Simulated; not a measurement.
## LiF (Fm-3m):F_i (8-fold void), thermodynamic levels from a 54-atom cell

Charge states of F_i (8-fold void) in LiF (Fm-3m), set against the band edges. Model: a cell of 54 host atoms with 1 F put in.

Program: an electronic-structure code. Level of theory: place-levels on PBEsol runs: charge-transition levels and formation energies with image-charge correction and potential alignment at the atomic sites; PAW set soft_1. Results are calculated unless marked as measured.

## 1. The starting structure

The cell holds 55 atoms: 27 Li and 28 F. Its edges and angles: a = 8.499 Å, b = 8.499 Å, c = 8.499 Å, α = 60.0°, β = 60.0°, γ = 60.0°. It derives from LiF (space group Fm-3m). Nearest the centre at fractional (0.083, 0.750, 0.750): F55 at 0.00 Å, Li17 at 1.73 Å, F54 at 1.73 Å, F16 at 1.73 Å, F12 at 1.73 Å, Li5 at 1.73 Å, Li13 at 1.73 Å, Li35 at 1.73 Å.

As a file:

```xyz
55
Lattice="0.0000 6.0099 6.0099 6.0099 0.0000 6.0099 6.0099 6.0099 0.0000" Properties=species:S:1:pos:R:3 pbc="T T T"
Li    0.0000    0.0000    0.0000
F     2.0033    2.0033    2.0033
Li    2.0033    2.0033    0.0000
F     4.0066    4.0066    2.0033
Li    4.0066    4.0066    0.0000
F     6.0099    6.0099    2.0033
Li    2.0033    0.0000    2.0033
F     4.0066    2.0033    4.0066
Li    4.0066    2.0033    2.0033
F     6.0099    4.0066    4.0066
Li    6.0099    4.0066    2.0033
F     8.0132    6.0099    4.0066
Li    4.0066    0.0000    4.0066
F     6.0099    2.0033    6.0099
Li    6.0099    2.0033    4.0066
F     8.0132    4.0066    6.0099
Li    8.0132    4.0066    4.0066
F    10.0165    6.0099    6.0099
Li    0.0000    2.0033    2.0033
F     2.0033    4.0066    4.0066
Li    2.0033    4.0066    2.0033
F     4.0066    6.0099    4.0066
Li    4.0066    6.0099    2.0033
F     6.0099    8.0132    4.0066
Li    2.0033    2.0033    4.0066
F     4.0066    4.0066    6.0099
Li    4.0066    4.0066    4.0066
F     6.0099    6.0099    6.0099
Li    6.0099    6.0099    4.0066
F     8.0132    8.0132    6.0099
Li    4.0066    2.0033    6.0099
F     6.0099    4.0066    8.0132
Li    6.0099    4.0066    6.0099
F     8.0132    6.0099    8.0132
Li    8.0132    6.0099    6.0099
F    10.0165    8.0132    8.0132
Li    0.0000    4.0066    4.0066
F     2.0033    6.0099    6.0099
Li    2.0033    6.0099    4.0066
F     4.0066    8.0132    6.0099
Li    4.0066    8.0132    4.0066
F     6.0099   10.0165    6.0099
Li    2.0033    4.0066    6.0099
F     4.0066    6.0099    8.0132
Li    4.0066    6.0099    6.0099
F     6.0099    8.0132    8.0132
Li    6.0099    8.0132    6.0099
F     8.0132   10.0165    8.0132
Li    4.0066    4.0066    8.0132
F     6.0099    6.0099   10.0165
Li    6.0099    6.0099    8.0132
F     8.0132    8.0132   10.0165
Li    8.0132    8.0132    8.0132
F    10.0165   10.0165   10.0165
F     9.0148    5.0082    5.0082
```

The host's dielectric constants go in as inputs: 2.09 for the electrons alone, 9.46 with the ions, from a response run on this crystal (DFPT, PBEsol) at that run's own cell.

The cell's shortest repeat is 8.5 Å.

## 2. The runs of each charge state

Levels follow from differences of total energies between charge states, each relaxed by itself.

Each atom starts 0.05 Å or so off its site in a random direction: a symmetric start keeps its symmetry, and would miss off-centre moves and Jahn–Teller distortions. Forces are taken at one point at (¼, ¼, ¼). The cell holds 1 electron more than the neutral one, with a uniform background that keeps it neutral on the whole.

The sampling was tested on the host first: at the k-points planned (1x1x1 shifted 0.25 0.25 0.25) its energy lies 0.006 eV an atom from the dense-mesh value, under the bound of 0.02 eV set for this test; that bounds the host's error, not the defect's.

One state's input; the others differ in charge, spin, start and seed, and in occupations where the table says so.

The input, qm1.relax/input.yaml:

```yaml
crystal:
  lattice:
    - [0.0, 2.00329385, 2.00329385]
    - [2.00329385, 0.0, 2.00329385]
    - [2.00329385, 2.00329385, 0.0]
  atoms:
    - { symbol: Li, position: [0.0, 0.0, 0.0] }
    - { symbol: F, position: [0.5, 0.5, 0.5] }
  supercell: [3, 3, 3]
  defects: [{ interstitial: { symbol: F, position: [0.083333, 0.75, 0.75] } }]
total_charge: -1
basis:
  ecutwfc: 420
  xc_grid: 2
hamiltonian:
  xc: pbesol
  pseudopotentials: { kind: paw, paw: { folder: soft_1 }, xc_functional: pbe }
kpoints:
  mp_grid: { grid: [1, 1, 1], shift: [0.25, 0.25, 0.25] }
scf:
  occupations: { method: fixed }
  max_iter: 80
output:
  forces: true
  charged_corrections: { epsilon: 2.09, static_epsilon: 9.46 }
relax:
  f_tol: 0.02
  max_steps: 80
  random_displacement: { amplitude: 0.05, seed: 909 }
checkpoint:
  write: "../qm1.relax.run"
  compress: false
  write_wavefunctions: true
  write_every: 100000
```

Started as:

```
> dft run input.yaml --threads 4 --pin off --max-ram 7536MiB --backend cpu --events-out ev --progress --plain --runs-dir out
```

The relaxed structure is kept and the sampling changed to a 2×2×2 shifted mesh.

The run of this state that the levels use, under PBEsol:

The input, qm1.point/input.yaml:

```yaml
crystal:
  checkpoint: "../qm1.relax.run"
  host: checkpoint
total_charge: -1
basis:
  ecutwfc: 420
  xc_grid: 2
hamiltonian:
  xc: pbesol
  pseudopotentials: { kind: paw, paw: { folder: soft_1 }, xc_functional: pbe }
kpoints:
  mp_grid: { grid: [2, 2, 2], shift: [0.5, 0.5, 0.5] }
scf:
  occupations: { method: fermi_dirac, width: 0.01 }
  max_iter: 80
output:
  forces: true
  eigenvalues: true
  charged_corrections:
    epsilon: 2.09
    static_epsilon: 9.46
    defect_position: [0.083333, 0.75, 0.75]
  eigenstates: { localisation: true }
  populations: true
  band_densities: [{ bands: [v1, v1] }, { bands: [c1, c1] }]
  write_density: true
  write_potential: true
  volumetric_format: npy
checkpoint:
  read: "../qm1.relax.run"
  write: "../qm1.point.run"
  compress: false
  write_wavefunctions: false
  write_every: 100000
```

Relaxations under PBEsol at one point at (¼, ¼, ¼); times on 4 threads of AMD EPYC 7R13 (Zen 3), shared host:

```csv
charge,moment (μB),occupations,outcome,steps,largest displacement against the far atoms (Å),time
−1,0,fixed,converged,6,0.47,20 s
0,1,fixed,converged,10,1.16,71 s
+1,0,fixed,not converged,-,-,18 s
+1,0,fermi-dirac,converged,20,1.00,85 s
+1,2,fixed,converged,18,0.57,2.6 min
```

Single points under PBEsol at a 2×2×2 shifted mesh; times on 4 threads of AMD EPYC 7R13 (Zen 3), shared host:

```csv
charge,moment (μB),occupations,outcome,time
−1,0,fermi-dirac,converged,24 s
0,1,fermi-dirac,converged,65 s
+1,0,fermi-dirac,converged,21 s
+1,2,fermi-dirac,converged,56 s
```

Distances (Å) from F55 to the nearest atoms after relaxation with PBEsol:

```csv
charge,moment (μB),1.,2.,3.,4.,5.,6.
−1,0,Li 1.75,Li 1.75,Li 1.75,Li 1.75,F 2.19,F 2.19
0,1,Li 1.77,Li 1.77,F 1.92,Li 2.04,Li 2.04,F 2.18
+1,0,F 1.75,F 1.75,Li 1.81,Li 1.81,F 2.48,F 2.49
+1,2,Li 1.76,F 1.98,F 2.01,F 2.02,Li 2.09,Li 2.09
```

## 3. Placing the levels, PBEsol

A charged cell interacts with its images and the background, and its potential has another zero than the host's. place-levels removes the first by a point-charge model, screened by the static dielectric constant since the ions have relaxed around the charge, and the second by comparing potentials at atoms far from the defect.

The host is a run of the defect-free crystal in the same cutoffs, grids and k-points, so that basis and sampling errors cancel in part in the differences. The host is run in a cell of 2 atoms on a matching mesh. Its band edges are searched through the zone by a band path, so the gap is smaller than, or equal to, that on the mesh. Chemical potentials are energies per atom of F (F2 molecule), run with the same functional and cutoff.

The input, levels.point.yaml:

```yaml
host:
  run: host.point.run
states: [qm1.point.run, q0_M1.point.run, qp1.point.run, qp1_M2.point.run]
geometry_from:
  qm1.point.run: qm1.relax.run
  q0_M1.point.run: q0_M1.relax.run
  qp1.point.run: qp1.relax_smeared.run
  qp1_M2.point.run: qp1_M2.relax.run
chemical_potentials:
  F:
    energy: -797.650638
    dataset: "<sha256 of the dataset>"
epsilon: 2.09
static_epsilon: 9.46
vertical:
  - { from: qm1.point.run, to: qm1.point_neutral.run }
  - { from: qp1.point.run, to: qp1.point_neutral.run }
  - { from: qp1_M2.point.run, to: qp1_M2.point_neutral.run }
```

Started as:

```
> dft place-levels levels.point.yaml -- --threads 4 --pin off --max-ram 7536MiB
```

Numbers of over 12 decimals in the logs are rounded to 6 here.

What it wrote:

```text
[... repeated set-up lines and file paths are left out, and long positions are rounded to six places ...]
(+1/0) 0.603 eV above the valence edge, 8.454 eV under the conduction edge
(0/-1) 2.542 eV above the valence edge, 6.515 eV under the conduction edge
formation energy of charge +1: +1.480 eV with the Fermi level at the valence edge
formation energy of charge 0: +2.083 eV with the Fermi level at the valence edge
formation energy of charge -1: +4.625 eV with the Fermi level at the valence edge
vertical -1 to 0: no energy, since no alignment is typed
  the change from vertical[0].from (qm1.point.run) to vertical[0].to (qm1.point_neutral.run): by its potential at epsilon 2.09 it stands at 0.153 0.821 0.821, with an rms radius of about 2.0 Å (1.2 1.1 1.2 Å across the planes of the cell's vectors); [...]
vertical +1 to 0: no energy, since no alignment is typed
  the change from vertical[1].from (qp1.point.run) to vertical[1].to (qp1.point_neutral.run): by its spins about the atoms it stands at 0.167 0.666 0.669, with an rms radius of about 2.1 Å (0.8 1.4 1.4 Å across the planes of the cell's vectors); [...]
vertical +1 to 0: no energy, since no alignment is typed
  the change from vertical[2].from (qp1_M2.point.run) to vertical[2].to (qp1_M2.point_neutral.run): by its potential at epsilon 2.09 it stands at 0.139 0.813 0.833, with an rms radius of about 2.0 Å (1.4 1.4 0.0 Å across the planes of the cell's vectors); [...]
  edges by pbesol, gap 9.057 eV; the host is sampled to repeats of 17.00 Å
  the defect's cells are sampled to repeats of 17.00 Å, like sampling
  charge +1: -27974.3215 eV with its correction of +0.496 eV, at epsilon 9.46, aligned at sites: +0.2055 eV, mean over 22 atomic sites at or beyond 4.25 Å from the defect at [0.0833, 0.7500, 0.7500], with +0.000000 for the charge's moments and without [...]
  charge -1: -27969.1827 eV with its correction of +0.195 eV, at epsilon 9.46, aligned at sites: +0.0955 eV, mean over 22 atomic sites at or beyond 4.25 Å from the defect at [0.0833, 0.7500, 0.7500], with +0.000000 for the charge's moments and without [...]
  charge +1: states[3] (qp1_M2.point.run) stands 0.497 eV higher, with a moment of 2.00 μB against 0.00
  of states[2] (qp1.point.run): it parts from the run at its places by a charge that spreads by about 1.4 Å along one vector (1.2 Å or more is wide), by the spins about the atoms, where the cell does not tell a trapped carrier from a band state. [...]
  of states[1] (q0_M1.point.run): its alignment at atomic sites does not stand: no potential alignment: what the cell's atoms and the host's sites leave over but for strayed atoms and the sites that these left (strays included: atoms with no site: 1; [...]
  of states[0] (qm1.point.run): its alignment with the host at atomic sites is doubtful: the mean over the far sites moves by +0.2300 eV from their farther parts to their nearer, more than 0.05 eV. [...]
  of states[3] (qp1_M2.point.run): it parts from the run at its places by a charge that spreads by about 1.4 Å along one vector (1.2 Å or more is wide), by its potential at epsilon 2.09, taken for that of held ions (one typed too small widens it), where the [...]
  vertical[0].to (qm1.point_neutral.run): levels filled in part (TS 0.010 eV): its energy is of no whole electron's
  of vertical[1].from (qp1.point.run): its displacements don't fall off away from the defect: farther atoms stand 0.022 Å off the host's places. [...]
  of vertical[1].to (qp1.point_neutral.run): its displacements don't fall off away from the defect: farther atoms stand 0.022 Å off the host's places. [...]
  of vertical[2].from (qp1_M2.point.run): its displacements don't fall off away from the defect: farther atoms stand 0.02 Å off the host's places. [...]
  vertical[2].to (qp1_M2.point_neutral.run): levels filled in part (TS 0.003 eV): its energy is of no whole electron's
  of vertical[2].to (qp1_M2.point_neutral.run): its displacements don't fall off away from the defect: farther atoms stand 0.02 Å off the host's places. [...]
```

The job ended after 0.5 s (4 threads of AMD EPYC 7R13 (Zen 3), shared host).

Under PBEsol the gap is 9.06 eV, (+1/0) 0.60, (0/−1) 2.54 eV.

Levels between the charges placed, in eV above the valence top:

```csv
,gap (eV),(+1/0),(0/−1)
PBEsol,9.06,0.60,2.54
```

Corrections by state:

```csv
charge,moment (μB),image terms and alignment (eV),band filling (eV),ε used,"over the lowest of its charge, as the program ranks them, band filling apart (eV)"
+1,0.0,0.496,-,9.46,0.000
0,1.0,0.000,-,-,0.000
−1,0.0,0.195,-,9.46,0.000
+1,2.0,0.434,-,9.46,0.497
```

The charged structures listed were also run neutral, and place-levels reads from each pair, by the potential or the spins, how wide the charge is by which they differ; that can be the carrier of either run.

```csv
charge,rms radius (Å),spread where it is widest against the cell (Å),wide from (Å),reading
+1,2.1,1.36,1.20,wide
−1,2.0,1.19,1.20,narrow
```

The neutral runs of these pairs need not share the spin of the lowest neutral state, and very wide values only mean spread over the cell.

From the program's caveats on the states, each cut to its opening words:

- charge +1: it parts from the run at its places by a charge that spreads by about 1.4 Å along one vector (1.2 Å or more is wide), by the spins about the atoms, where the [...]
- charge +1: its displacements don't fall off away from the defect: farther atoms stand 0.022 Å off the host's places
- charge 0 (1 μB): its alignment at atomic sites does not stand: no potential alignment: what the cell's atoms and the host's sites leave over but for strayed atoms and the sites [...]
- charge 0 (1 μB): its displacements don't fall off away from the defect: farther atoms stand 0.046 Å off the host's places
- charge −1: its alignment with the host at atomic sites is doubtful: the mean over the far sites moves by +0.2300 eV from their farther parts to their nearer, more than [...]
- charge +1 (2 μB): it parts from the run at its places by a charge that spreads by about 1.4 Å along one vector (1.2 Å or more is wide), by its potential at epsilon 2.09, taken [...]
- charge +1 (2 μB): its displacements don't fall off away from the defect: farther atoms stand 0.02 Å off the host's places

The host's formation energy from the elements is -2.957 eV per atom; it sets how far the chemical potentials can move.

Limit set by the element alone; other compounds of these elements are not counted. Chemical potentials from the elements' reference states: F 0.00 eV, Li -5.91 eV. Formation energies (F-rich), with the Fermi level at the valence top and at the conduction bottom (gap 9.06 eV):

```csv
charge,at valence top (eV),at conduction bottom (eV),correction included (eV)
+1,1.48,10.54,0.50
0,2.08,2.08,0.00
−1,4.63,-4.43,0.19
```

Fermi level (eV), lowest formation energy (eV) and a bar from the least value:
```
     0.00       1.48 ###########################
     0.82       2.08 ##############################
     1.65       2.08 ##############################
     2.47       2.08 ##############################
     3.29       1.33 ###########################
     4.11       0.51 #######################
     4.94      -0.32 ###################
     5.77      -1.14 ###############
     6.59      -1.96 ###########
     7.41      -2.79 ########
     8.23      -3.61 ####
     9.06      -4.43
```

Limit set by the element alone; other compounds of these elements are not counted. Chemical potentials from the elements' reference states: Li 0.00 eV, F -5.91 eV. Formation energies (Li-rich), with the Fermi level at the valence top and at the conduction bottom (gap 9.06 eV):

```csv
charge,at valence top (eV),at conduction bottom (eV),correction included (eV)
+1,7.39,16.45,0.50
0,8.00,8.00,0.00
−1,10.54,1.48,0.19
```

| Fermi level (eV) | lowest formation energy (eV) |
| --- | --- |
| 0.00 | 7.39 |
| 0.82 | 8.00 |
| 1.65 | 8.00 |
| 2.47 | 8.00 |
| 3.29 | 7.25 |
| 4.11 | 6.43 |
| 4.94 | 5.60 |
| 5.77 | 4.77 |
| 6.59 | 3.95 |
| 7.41 | 3.13 |
| 8.23 | 2.30 |
| 9.06 | 1.48 |

## 4. place-levels, r2SCAN

r2SCAN on the same structure is run to see how far the result rests on the functional, though not on the errors that semilocal functionals share; the sampling changes too, to one point at (¼, ¼, ¼), so differences hold both changes.

The input, qm1.r2scan/input.yaml:

```yaml
crystal:
  checkpoint: "../qm1.relax.run"
  host: checkpoint
total_charge: -1
basis:
  ecutwfc: 500
  xc_grid: 2
hamiltonian:
  xc: r2scan
  pseudopotentials: { kind: paw, paw: { folder: soft_1 } }
kpoints:
  mp_grid: { grid: [1, 1, 1], shift: [0.25, 0.25, 0.25] }
scf:
  occupations: { method: fermi_dirac, width: 0.01 }
  max_iter: 80
output:
  forces: true
  eigenvalues: true
  charged_corrections:
    epsilon: 2.09
    static_epsilon: 9.46
    defect_position: [0.083333, 0.75, 0.75]
checkpoint:
  write: "../qm1.r2scan.run"
  compress: false
  write_wavefunctions: false
  write_every: 100000
```

The job ended after 13 s (4 threads; peak memory 1.1 GiB).

The input, levels.r2scan.yaml:

```yaml
host:
  run: host.r2scan.run
  levels_from: { run: edges.r2scan.run }
states: [qm1.r2scan.run, q0_M1.r2scan.run, qp1.r2scan.run, qp1_M2.r2scan.run]
geometry_from:
  qm1.r2scan.run: qm1.relax.run
  q0_M1.r2scan.run: q0_M1.relax.run
  qp1.r2scan.run: qp1.relax_smeared.run
  qp1_M2.r2scan.run: qp1_M2.relax.run
chemical_potentials:
  F:
    energy: -806.862156
    dataset: "<sha256 of the dataset>"
```

Started as:

```
> dft place-levels levels.r2scan.yaml -- --threads 4 --pin off --max-ram 7536MiB
```

What it wrote:

```text
(+1/0) 0.680 eV above the valence edge, 9.539 eV under the conduction edge
(0/-1) 3.058 eV above the valence edge, 7.161 eV under the conduction edge
formation energy of charge +1: +1.228 eV with the Fermi level at the valence edge
formation energy of charge 0: +1.907 eV with the Fermi level at the valence edge
formation energy of charge -1: +4.965 eV with the Fermi level at the valence edge
  edges by r2scan of host.levels_from (edges.r2scan.run), its mesh sampled to repeats of 34.00 Å (the valence edge +0.005 eV and the conduction edge -0.218 eV from those of the host's own run), gap 10.218 eV; the host is sampled to repeats of 8.50 Å
[... the lines on each state left out ...]
```

It took 0.33 s on 4 threads.

Under r2SCAN the gap is 10.22 eV, (+1/0) 0.68, (0/−1) 3.06 eV; the stage before (PBEsol, at other k-points) gave a gap of 9.06 eV and levels within 0.52 eV of these.

## 5. A changed set-up

A choice is tested by changing it alone.

levels.try0.yaml is levels.point.yaml with these lines changed:

```diff
-epsilon: 2.09
-static_epsilon: 9.46
+epsilon: 2.78
+static_epsilon: 12.58
```

Started as:

```
> dft place-levels levels.try0.yaml -- --threads 4 --pin off --max-ram 7536MiB
```

What it wrote:

```text
(+1/0) 0.652 eV above the valence edge, 8.406 eV under the conduction edge
(0/-1) 2.494 eV above the valence edge, 6.564 eV under the conduction edge
formation energy of charge +1: +1.432 eV with the Fermi level at the valence edge
formation energy of charge 0: +2.083 eV with the Fermi level at the valence edge
formation energy of charge -1: +4.577 eV with the Fermi level at the valence edge
vertical -1 to 0: no energy, since no alignment is typed
vertical +1 to 0: no energy, since no alignment is typed
vertical +1 to 0: no energy, since no alignment is typed
  edges by pbesol, gap 9.057 eV; the host is sampled to repeats of 17.00 Å
[... the lines on each state left out ...]
```

It took 0.51 s on 4 threads of AMD EPYC 7R13 (Zen 3), shared host.

The change: dielectric constants a third too high.

Levels in eV above the valence top; the changed ones are not the defect's:

```csv
,gap (eV),(+1/0),(0/−1)
changed,9.06,0.65,2.49
as set up,9.06,0.60,2.54
```

The largest shift is 0.05 eV.

## 6. Cost and result

Levels between neighbouring charges, in eV above each run's own valence top:

```csv
,gap (eV),(+1/0),(0/−1),CPU time a state at this stage (restarts are quicker than cold starts)
"PBEsol, 2×2×2 shifted mesh",9.06,0.60,2.54,2.5 min
"r2SCAN on PBEsol structures, (¼, ¼, ¼)",10.22,0.68,3.06,78 s
```

## 7. Outcome

```json
{
 "gap of the host": "9.06 eV (PBEsol)",
 "level (plus 1/0)": "0.60 eV above the valence top",
 "level (0/minus 1)": "2.54 eV above the valence top",
 "lowest of the charges placed, just above the valence top (0.02 eV)": "+1",
 "lowest of the charges placed, just below the conduction bottom (0.02 eV)": "−1",
 "lowest formation energy at mid-gap of the charges run, F-rich": "0.10 eV",
 "lowest formation energy at mid-gap of the charges run, Li-rich": "6.01 eV"
}
```

What this shows: Of the charges placed (−1, 0 and +1), the lowest changes at 0.60 eV (+1/0) and 2.54 eV (0/−1) above the valence top, in a gap of 9.06 eV. Charges above +1 and below −1 were not placed, so these runs say nothing of levels that involve them. States placed: +1 at 0 μB and 2 μB; 0 at 1 μB; −1 at 0 μB. Other spin states or structures, where not listed, weren't placed. At charge 0 and +1 the atom put in ends up to 1.1 Å from its starting place, so the name tells the start alone and the levels can join different sites. The program doubts the alignment of potentials for at least one state, a sign that the cell is small. What this leaves open: the images are only 8.5 Å apart; PBEsol makes the gap too small and tends to spread out bound carriers; where a gas molecule sets a chemical potential or the host's formation energy, its binding is uncorrected; force components of up to 0.35 eV/Å remain in a run at the final settings.

[Logs are printed without paths, hosts, clocks, repeated set-up lines and the standing remarks that a program may print on its own settings, such as how far it seeks lower states.]

[Hosts, paths, dates, database ids (printed as entryN), source tags and the programs' standing remarks are cut or masked in the printed files.]

[Where a table of states has a column of steps, it counts the stored structures, which are thinned; the runs took as many ionic steps or more.]

[A defect's name tells the site on which it was built; relaxed atoms can leave that site.]

[For some hosts the program warned that the k-mesh of the response run may be too coarse for force constants and the static dielectric constant; such warnings are not shown here.]
